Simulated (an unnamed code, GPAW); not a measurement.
# SnSeS (model structure): what the settings do to the optical spectrum

Aim: to see which settings the spectrum of SnSeS (model structure) depends on. The cell was made here by substitution or stacking, whether or not such a phase is known. The cell is first relaxed with the unnamed code.

Main program and level: GPAW 26.7.0; DFT, RPBE, plane-wave PAW (GPAW data sets), scalar-relativistic, RPA, optical limit.

### 1. Starting point

The cell holds 3 atoms: 1 Sn, 1 Se and 1 S. Cell: a = 3.317 Å, b = 3.317 Å, c = 29.354 Å, α = 90.0°, β = 90.0°, γ = 120.0°. All Ti replaced by Sn in a single layer of TiSeS. Vacuum lies along c. The height across the vacuum is the one that the program set for its solve, not the one typed.

### 2. Relaxation

The structure was built or cut out here, so it is relaxed before any spectrum is computed.

This step: DFT, RPBE, plane-wave PAW, default files, scalar-relativistic, relaxation (unnamed code).

The input, input.yaml:

```yaml
crystal:
  lattice:
    - [3.3170257316, 2.9e-09, 0.0]
    - [-1.6585128683, 2.8726285471, 0.0]
    - [0.0, 0.0, 18.92030911]
  atoms:
    - { symbol: Sn, position: [0.0, 0.0, 0.49346447] }
    - { symbol: Se, position: [0.6666666667, 0.3333333333, 0.57338539] }
    - { symbol: S, position: [0.3333333333, 0.6666666667, 0.42661461] }
  periodic: [true, true, false]
kpoints:
  mp_grid: { grid: [8, 8, 1] }
scf:
  occupations: { method: fermi_dirac, width: 0.05 }
hamiltonian:
  xc: rpbe
output:
  forces: true
  stress: true
relax:
  f_tol: 0.02
  max_steps: 50
  cell: {}
```

Started as:

```
$ dft run input.yaml --threads 1 --pin off --max-ram 4096MiB --backend cpu --events-out ev --progress --plain --runs-dir out
```

Numbers of over 12 decimals in the logs are rounded to 6 here.

Output:

```text
[...]
F+E_penalty+E_count = -12414.55306549 eV   max|allowed force component| = 1.336e-3 eV/Å   (the final SCF, on the basis selected at the relaxed cell)
  cell:  # Å, volume = 371.8353 Å³
    - [3.824522, 3.3360543930162142e-9, 0]
    - [-1.912261, 3.312133, 0]
    - [0, 0, 29.353897]
  atoms:
    - { symbol: Sn, position: [-1.9202399361160467e-19, 5.246193089846468e-19, 0.319082] }
    - { symbol: Se, position: [0.666667, 0.333333, 0.374199] }
    - { symbol: S, position: [0.333333, 0.666667, 0.269344] }
[key lines of the parts left out:]
SCF converged after 8 iterations
Free energy (F): -12414.553065 eV
Fermi energy:    -5.706834 eV
P = ½ c Tr σ = 0.0295 N/m
```

It took 52 s on 1 thread of Arm Neoverse V2, shared host; peak memory 0.49 GiB.

With the open boundary the program solves in a cell lengthened to 29.4 Å along the normal; volumes below are of that cell.

Relaxation path:

| step | energy less that of the first step (eV) | largest force component (eV/Å) | volume (Å³) |
| --- | --- | --- | --- |
| 1 | 0.0000 | 6.6074 | 279.70 |
| 2 | -1.9690 | 1.9993 | 290.95 |
| 3 | -2.7992 | 0.8727 | 319.98 |
| 4 | -3.1583 | 0.2371 | 349.78 |
| 5 | -3.2130 | 0.0523 | 365.88 |
| 6 | -3.2151 | 0.0332 | 370.15 |
| 7 | -3.2152 | 0.0057 | 370.24 |
| 8* | -3.2296 | 0.0119 | 370.24 |
| 9 | -3.2299 | 0.0014 | 371.84 |
| 10* | -3.2300 | 0.0013 | 371.84 |

Relaxation steps marked * repeat the geometry before them on a plane-wave basis chosen anew for their cell, so energy and pressure can jump there.

Forces are held to the 6 operations that the run works with; a distortion that breaks them can't arise in this run.

| cell as run | before | after | change |
| --- | --- | --- | --- |
| a (Å) | 3.317 | 3.825 | +15.3 % |
| b (Å) | 3.317 | 3.825 | +15.3 % |

The atoms that moved most (Å, along periodic axes as changes of fractional coordinates times the final cell, across vacuum about the mean position):

| atom | dx | dy | dz | length |
| --- | --- | --- | --- | --- |
| S3 | 0.000 | 0.000 | -0.165 | 0.165 |
| Se2 | 0.000 | 0.000 | 0.136 | 0.136 |
| Sn1 | 0.000 | 0.000 | 0.030 | 0.030 |

The relaxed structure:

```
Sn Se S
1.0
     3.82452    0.00000    0.00000
    -1.91226    3.31213    0.00000
     0.00000    0.00000   29.35390
Sn Se S
1 1 1
Direct
  0.00000 0.00000 0.31908
  0.66667 0.33333 0.37420
  0.33333 0.66667 0.26934
```

The relaxation ends with a largest force component of 0.0013 eV/Å.

### 3. Ground state

First the ground state: is it a metal or has it a gap?

This step: DFT, RPBE, plane-wave PAW (GPAW data sets), scalar-relativistic, ground state (GPAW 26.7.0).

The cell differs from the one that the last finished run ended in (c 29.354 → 18.920 Å).

The input, gs.py:

```python
from ase import Atoms
from ase.dft.bandgap import bandgap
from gpaw import GPAW, PW, FermiDirac

atoms = Atoms(['Sn', 'Se', 'S'],
              cell=[[3.824521611697, 0.000000003295, 0.000000000000],
                    [-1.912260808703, 3.312132871405, 0.000000000000],
                    [0.000000000000, 0.000000000000, 18.920309110000]],
              scaled_positions=[[1.000000000000, 0.000000000000, 0.495827879800],
                                [0.666666666667, 0.333333333333, 0.581338697500],
                                [0.333333333333, 0.666666666667, 0.418661302500]],
              pbc=[True, True, False])
atoms.calc = GPAW(mode=PW(500), xc='RPBE', kpts={'size': (7, 7, 1), 'gamma': True},
                  occupations=FermiDirac(0.05), maxiter=150, txt='gs.txt')
print('energy (eV)', atoms.get_potential_energy())
print('Fermi level (eV)', atoms.calc.get_fermi_level())
print('valence electrons', atoms.calc.get_number_of_electrons())
print('gap (eV)', bandgap(atoms.calc, output=None)[0])
print('direct gap (eV)', bandgap(atoms.calc, direct=True, output=None)[0])
atoms.calc.write('gs.gpw')
```

Started as:

```
$ OMP_NUM_THREADS=1 python gs.py
```

Output:

```text
__  _  _
 | _ |_)|_||  |
 |__||  | ||/\| - 26.7.0

Versions:
  Python: 3.12.14
  ASE:    3.29.0
  Numpy:  2.5.5
  Scipy:  1.18.1
  Libxc:  7.0.0

Input parameters:
  mode=PW(ecut=500.0),
  kpts=MonkhorstPack(size=(7, 7, 1), gamma=True),
  maxiter=150,
  occupations=Occupations(name='fermi-dirac', width=0.05, fixmagmom=False),
  xc=XC(name='RPBE')

Diagonalizing LCAO Hamiltonian
Converting LCAO to pw mode

[...]
|         15 |         1.955 |     0.000 |
|         16 |         1.955 |     0.000 |

Gap: 1.142 eV
Transition (v -> c):
  (s=0, k=0, n=12, [0.00, 0.00, 0.00]) -> (s=0, k=5, n=13, [0.43, 0.00, 0.00])
Direct/indirect transitions are different
Direct gap: 1.480 eV
Transition at: (s=0, k=5, n=12, [0.43, 0.00, 0.00])
vacuum-level: 3.397  # V

--- standard output ---
energy (eV) -11.800927
Fermi level (eV) -2.279254
valence electrons 26.0
gap (eV) 1.141848
direct gap (eV) 1.480480
[key lines of the parts left out:]
Converged in 11 steps
Free energy:     -11.800929
dipole moment: (-5.854966, -11.269924, 0.033119)  # |e|*Ang
```

Numbers from this step:

```
energy                 : -11.80 eV
Fermi energy           : -2.279 eV
gap on the k-mesh      : 1.142 eV
direct gap on the mesh : 1.480 eV
electrons              : 26
```

There is a gap, 1.14 eV on this mesh (points off the mesh can give less), so no carriers' term is needed.

### 4. Bands for the response

At the fixed density, many empty bands are solved on the mesh of the response, since the spectrum sums over them.

This step: DFT, RPBE, plane-wave PAW (GPAW data sets), scalar-relativistic, bands at fixed density (GPAW 26.7.0).

The input, nscf.py:

```python
from ase.dft.bandgap import bandgap
from gpaw import GPAW, FermiDirac

calc = GPAW('gs.gpw').fixed_density(kpts={'size': (24, 24, 1), 'gamma': True}, nbands=58, convergence={'bands': 52},
                                    occupations=FermiDirac(0.001), txt='nscf.txt')
print('gap (eV)', bandgap(calc, output=None)[0])
print('direct gap (eV)', bandgap(calc, direct=True, output=None)[0])
print('top band over the Fermi level (eV)', min(calc.get_eigenvalues(kpt=k)[51] for k in range(len(calc.get_ibz_k_points()))) - calc.get_fermi_level())
calc.write('full.gpw', mode='all')
```

Started as:

```
$ OMP_NUM_THREADS=1 python nscf.py
```

Output:

```text
Diagonalizing LCAO Hamiltonian
Converting LCAO to pw mode
convergence criteria:
- Maximum integral of absolute [eigenst]ate change: 4e-08 eV^2 / valence electron
maximum number of iterations: 150

SCF iterations
|iter     |      energy | eigst |  dens |
|iter:   1||             | +3.60 |       |
|iter:   2||             | +2.18 |       |
|iter:   3||             | +1.28 |       |
[...]
|iter:  14||             | -6.93 |       |
|iter:  15||             | -7.33 |       |
|iter:  16||             | -7.67c|       |
SCF steps: 16
  __  _  _
 | _ |_)|_||  |
 |__||  | ||/\| - 26.7.0

Versions:
  Python: 3.12.14
  ASE:    3.29.0
  Numpy:  2.5.5
  Scipy:  1.18.1
  Libxc:  7.0.0

Input parameters:
  mode=PW(ecut=500.0),
  convergence={'bands': 52},
  gpts=array([20, 20, 98]),
  kpts=MonkhorstPack(size=(24, 24, 1), gamma=True),
  maxiter=150,
  nbands=58,
  occupations=Occupations(name='fermi-dirac', width=0.001, fixmagmom=False),
  parallel={},
  xc=XC(name='RPBE')

--- standard output ---
gap (eV) 1.049004
direct gap (eV) 1.409530
top band over the Fermi level (eV) 18.185652
```

This step gave:

| Quantity | Value |
| --- | --- |
| gap on the k-mesh | 1.049 eV |
| direct gap on the mesh | 1.410 eV |

### 5. Dielectric function, RPA

Local fields let the induced charge screen the field inside the cell, which as a rule lowers ε, most along directions where the density is uneven.

This step: DFT, RPBE, plane-wave PAW (GPAW data sets), scalar-relativistic, RPA, optical limit (GPAW 26.7.0).

The input, df.py:

```python
from gpaw.response.df import DielectricFunction

df = DielectricFunction('full.gpw', frequencies={'type': 'nonlinear', 'domega0': 0.03, 'omega2': 8},
                        ecut=80,
                        eta=0.05,
                        nbands=52,
                        truncation='2D',
                        txt='df.txt')
for direction in ['x', 'z']:
    df.get_polarizability(xc='RPA', direction=direction, filename=f'df_{direction}.csv')
```

Started as:

```
$ OMP_NUM_THREADS=1 python df.py
```

Output:

```text
Using integrator: PointIntegrator
NonLinearFrequencyDescriptor(from 0.000 to 41.402 eV, 440 points)
Nonperiodic BCs:  [False False  True]
Using integrator: PointIntegrator
NonLinearFrequencyDescriptor(from 0.000 to 41.402 eV, 440 points)
Nonperiodic BCs:  [False False  True]

Calculating chi0 body with:
    Ground state adapter containing:
    Number of spins: 1
    Number of kpoints: 576
    Number of irreducible kpoints: 61
    Number of completely occupied states: 13
    Number of partially occupied states: 13

    Linear response parametrization:
    q_c: [0.0, 0.0, 0.0]
[...]
Calculating chi0 optical extensions with:
    Ground state adapter containing:
    Number of spins: 1
    Number of kpoints: 576
    Number of irreducible kpoints: 61
    Number of completely occupied states: 13
    Number of partially occupied states: 13

    Linear response parametrization:
    Number of frequency points: 440
    Planewave cutoff: 80.0
    Number of bands: 52
    Number of planewaves: 381
    Broadening (eta): 0.05
Integrating chi0 head and wings.

Symmetries of q_c:
    Direct symmetries (Uq -> q): 6
    Indirect symmetries (TUq -> q): 6
In total 12 allowed symmetries.

61 groups of equivalent kpoints. 89.409722% reduction.

Integral kind: spectral function wings
```

Read-outs, printed or worked out from the files:

| Property | Result |
| --- | --- |
| static polarisability along x | 3.717 Å |

The absorbance of the free sheet, E ∥ x has structure finer than the step of the table below, so its rows give means over 0.5 eV, whole bins alone (the curve runs from 0 to 18.2 eV). Peaks (eV: height): 3.59: 15.1, 3.98: 13.2, 4.84: 20.7, 5.17: 15.2, 5.77: 12.9, 6.66: 19.9, 8.70: 9.97.

Sum at mesh points, not converged in k; values under the direct gap are tails of Lorentzian lines. Absorbance of the free sheet, E ∥ x against photon energy; means over each step:

photon energy (eV), absorbance of the free sheet, E ∥ x (%) and a bar:
```
      0.5        0.0 
      1.0        0.0 
      1.5        0.6 #
      2.0        1.8 ###
      2.5        3.0 ######
      3.0        3.6 #######
      3.5       11.2 ######################
      4.0       10.9 #####################
      4.5       12.7 #########################
      5.0       15.5 ##############################
      5.5       11.4 ######################
      6.0       12.0 #######################
      6.5       15.1 #############################
      7.0       11.1 #####################
      7.5        6.4 ############
      8.0        4.4 ########
      8.5        7.0 #############
      9.0        9.0 #################
      9.5        6.8 #############
     10.0        6.0 ###########
     10.5        4.6 #########
     11.0        4.6 #########
     11.5        4.5 #########
     12.0        4.2 ########
     12.5        4.0 ########
     13.0        3.5 #######
     13.5        3.2 ######
     14.0        3.5 #######
     14.5        3.5 #######
     15.0        3.3 ######
     15.5        3.2 ######
     16.0        2.6 #####
     16.5        2.2 ####
     17.0        1.9 ####
     17.5        1.9 ####
```

### 6. Coarser mesh, 12×12×1

A change of the response mesh tests the sum over the zone.

This step: DFT, RPBE, plane-wave PAW (GPAW data sets), scalar-relativistic, bands at fixed density (GPAW 26.7.0).

Changes to nscf.py since step 4:

```diff
@@ -3,3 +3,3 @@
 
-calc = GPAW('gs.gpw').fixed_density(kpts={'size': (24, 24, 1), 'gamma': True}, nbands=58, convergence={'bands': 52},
+calc = GPAW('gs.gpw').fixed_density(kpts={'size': (12, 12, 1), 'gamma': True}, nbands=58, convergence={'bands': 52},
                                     occupations=FermiDirac(0.001), txt='nscf.txt')
```

Started as:

```
$ OMP_NUM_THREADS=1 python nscf.py
```

Output:

```text
Diagonalizing LCAO Hamiltonian
Converting LCAO to pw mode
convergence criteria:
- Maximum integral of absolute [eigenst]ate change: 4e-08 eV^2 / valence electron
maximum number of iterations: 150

SCF iterations
|iter     |      energy | eigst |  dens |
|iter:   1||             | +3.60 |       |
|iter:   2||             | +2.18 |       |
|iter:   3||             | +1.28 |       |
[...]
|iter:  15||             | -6.97 |       |
|iter:  16||             | -7.32 |       |
|iter:  17||             | -7.65c|       |
SCF steps: 17
  __  _  _
 | _ |_)|_||  |
 |__||  | ||/\| - 26.7.0

Versions:
  Python: 3.12.14
  ASE:    3.29.0
  Numpy:  2.5.5
  Scipy:  1.18.1
  Libxc:  7.0.0

Input parameters:
  mode=PW(ecut=500.0),
  convergence={'bands': 52},
  gpts=array([20, 20, 98]),
  kpts=MonkhorstPack(size=(12, 12, 1), gamma=True),
  maxiter=150,
  nbands=58,
  occupations=Occupations(name='fermi-dirac', width=0.001, fixmagmom=False),
  parallel={},
  xc=XC(name='RPBE')

--- standard output ---
gap (eV) 1.049383
direct gap (eV) 1.409530
top band over the Fermi level (eV) 18.340499
```

### 7. Dielectric function on the coarser mesh, 12×12×1

This step: DFT, RPBE, plane-wave PAW (GPAW data sets), scalar-relativistic, RPA, optical limit (GPAW 26.7.0).

Changes to df.py since step 5:

```diff
@@ -8,3 +8,3 @@
                         txt='df.txt')
-for direction in ['x', 'z']:
+for direction in ['x']:
     df.get_polarizability(xc='RPA', direction=direction, filename=f'df_{direction}.csv')
```

Started as:

```
$ OMP_NUM_THREADS=1 python df.py
```

Output:

```text
Using integrator: PointIntegrator
NonLinearFrequencyDescriptor(from 0.000 to 41.402 eV, 440 points)
Nonperiodic BCs:  [False False  True]
Using integrator: PointIntegrator
NonLinearFrequencyDescriptor(from 0.000 to 41.402 eV, 440 points)
Nonperiodic BCs:  [False False  True]

Calculating chi0 body with:
    Ground state adapter containing:
    Number of spins: 1
    Number of kpoints: 144
    Number of irreducible kpoints: 19
    Number of completely occupied states: 13
    Number of partially occupied states: 13

    Linear response parametrization:
    q_c: [0.0, 0.0, 0.0]
[...]
Calculating chi0 optical extensions with:
    Ground state adapter containing:
    Number of spins: 1
    Number of kpoints: 144
    Number of irreducible kpoints: 19
    Number of completely occupied states: 13
    Number of partially occupied states: 13

    Linear response parametrization:
    Number of frequency points: 440
    Planewave cutoff: 80.0
    Number of bands: 52
    Number of planewaves: 381
    Broadening (eta): 0.05
Integrating chi0 head and wings.

Symmetries of q_c:
    Direct symmetries (Uq -> q): 6
    Indirect symmetries (TUq -> q): 6
In total 12 allowed symmetries.

19 groups of equivalent kpoints. 86.805556% reduction.

Integral kind: spectral function wings
```

Numbers from this step:

| Property | Result |
| --- | --- |
| static polarisability along x | 3.736 Å |

The sum runs over mesh points 0.16 Å⁻¹ apart with no interpolation, so peaks are partly noise of the mesh and static values carry its error.

The absorbance of the free sheet has structure finer than the step of the table below, so its rows give means over 0.5 eV, whole bins alone (the curve runs from 0 to 18.2 eV). Peaks (eV: height): base run 3.59: 15.1, 3.98: 13.2, 4.84: 20.7, 5.17: 15.2, 5.77: 12.9, 6.66: 19.9, 8.70: 9.97; dielectric function on the coarser mesh, 12×12×1 3.72: 15.1, 4.11: 14.4, 4.42: 13.2, 4.75: 21.3, 5.17: 17.1, 6.71: 23.2, 7.04: 12.4.

The runs together. Absorbance of the free sheet against photon energy; means over each step:

| photon energy (eV) | base run (%) | dielectric function on the coarser mesh, 12×12×1 (%) |
| --- | --- | --- |
| 0.5 | 0.00576 | 0.00601 |
| 1.0 | 0.0343 | 0.0381 |
| 1.5 | 0.614 | 0.700 |
| 2.0 | 1.80 | 1.63 |
| 2.5 | 2.97 | 2.99 |
| 3.0 | 3.60 | 3.86 |
| 3.5 | 11.2 | 10.9 |
| 4.0 | 10.9 | 11.2 |
| 4.5 | 12.7 | 12.5 |
| 5.0 | 15.5 | 15.7 |
| 5.5 | 11.4 | 11.0 |
| 6.0 | 12.0 | 11.8 |
| 6.5 | 15.1 | 15.8 |
| 7.0 | 11.1 | 10.2 |
| 7.5 | 6.36 | 6.63 |
| 8.0 | 4.37 | 4.14 |
| 8.5 | 7.00 | 7.06 |
| 9.0 | 9.00 | 9.38 |
| 9.5 | 6.76 | 6.20 |
| 10.0 | 5.96 | 6.29 |
| 10.5 | 4.62 | 4.44 |
| 11.0 | 4.55 | 4.45 |
| 11.5 | 4.50 | 4.77 |
| 12.0 | 4.23 | 3.93 |
| 12.5 | 3.99 | 4.18 |
| 13.0 | 3.46 | 3.50 |
| 13.5 | 3.24 | 3.16 |
| 14.0 | 3.54 | 3.42 |
| 14.5 | 3.46 | 3.54 |
| 15.0 | 3.31 | 3.50 |
| 15.5 | 3.17 | 2.93 |
| 16.0 | 2.63 | 2.71 |
| 16.5 | 2.22 | 2.25 |
| 17.0 | 1.93 | 1.95 |
| 17.5 | 1.94 | 1.94 |

The static polarisability goes from 3.72 to 3.74 Å.

### 8. Summary of results

| Property | Result |
| --- | --- |
| static polarisability along x | 3.72 Å |

The static polarisability changes by under 1 % in “dielectric function on the coarser mesh, 12×12×1”. On the mesh the gap is 1.05 eV and the least direct gap 1.41 eV, so on this mesh the band edges lie at different points. Excitons and phonon-assisted transitions are missing; RPBE gaps are as a rule too small, which pulls the onset down and the polarisability up. Spin-orbit coupling is left out although heavy atoms are present. The curves end at 18 eV, about where the summed bands run out. GPAW gives the polarisability directly, with the Coulomb interaction cut off across the sheet. In the base run the sum runs over mesh points 0.08 Å⁻¹ apart with no interpolation, so peaks are partly noise of the mesh and static values carry its error.

[Machine, clock and banner lines and Python warnings are left out of the logs.]

[Logs are printed without paths, hosts, clocks, repeated set-up lines and the standing remarks that a program may print on its own settings, such as how far it seeks lower states.]

[Hosts, paths, dates, database ids (printed as entryN), source tags and the programs' standing remarks are cut or masked in the printed files.]
